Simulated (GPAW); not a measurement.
HgS (Cinnabar), treated twice.

It takes space group P3_221 (No. 154, trigonal). The conventional cell has a = 4.145 Å, b = 4.145 Å, c = 9.496 Å, α = 90.00°, β = 90.00°, γ = 120.00°. Nearest to Hg lie 2 S at 2.37 Å. Nearest to S lie 2 Hg at 2.37 Å. Farther neighbours and most contacts between anions are not listed.

```xyz
6
Lattice="4.1450 0.0000 0.0000 -2.0725 3.5897 0.0000 0.0000 0.0000 9.4960" Properties=species:S:1:pos:R:3 pbc="T T T"
Hg    2.9836    0.0000    6.3307
Hg   -1.4918    2.5838    3.1653
Hg    0.5807    1.0058    0.0000
S     2.0265    0.0000    1.5827
S    -1.0132    1.7550    7.9133
S     1.0593    1.8347    4.7480
```

The cell and positions come from the Crystallography Open Database and are kept as given unless a step says otherwise. Spin-orbit coupling is left out unless a run names it.

The first (GPAW, G0W0 on PBE, PAW, 3×3×2 mesh, 113 bands, screening to 50 eV, Godby-Needs plasmon pole) moved the gap on the mesh from 1.47 eV to 2.31 eV.

Question: What gap does the second give (GPAW, G0W0 on PBE, PAW, 3×3×2 mesh, 113 bands, screening to 50 eV, multipole)?

2.28 eV, that is −0.02 eV from the first. These two treatments agree here; that need not hold for other pole counts or grids.

These stock PAW sets were not made for GW.

In the G0W0 run levels were corrected at 1 k point alone, so a gap called «on the mesh» is the least over those, and an edge elsewhere would be missed.

Measured cost of this study's runs, whether or not they are used above (GPAW, PBE, HgS, 6 atoms, k-mesh 3×3×2, cutoff 450 eV), all on 4 MPI ranks of Arm Neoverse V1, shared host:

| run | bands | screening cutoff | frequencies | wall time |
| --- | --- | --- | --- | --- |
| states at fixed density | 123 | – | – | 31 s |
| G0W0 | 113 | 50 eV | plasmon pole | 36 s |
| G0W0 | 113 | 50 eV | – | 43 s |

Each time is that of one step. Some steps read the files of earlier runs, which need not all be listed here.

[Paths, hosts, dates, memory and timing lines, banners, echoed tables and standing remarks are left out of the program output.]

[Logs are printed without paths, hosts, clocks, repeated set-up lines and the standing remarks that a program may print on its own settings, such as how far it seeks lower states.]

[Runs of the session that timed out or met a known fault of the program may be left out.]

[Hosts, paths, dates, database ids (printed as entryN), source tags and the programs' standing remarks are cut or masked in the printed files.]
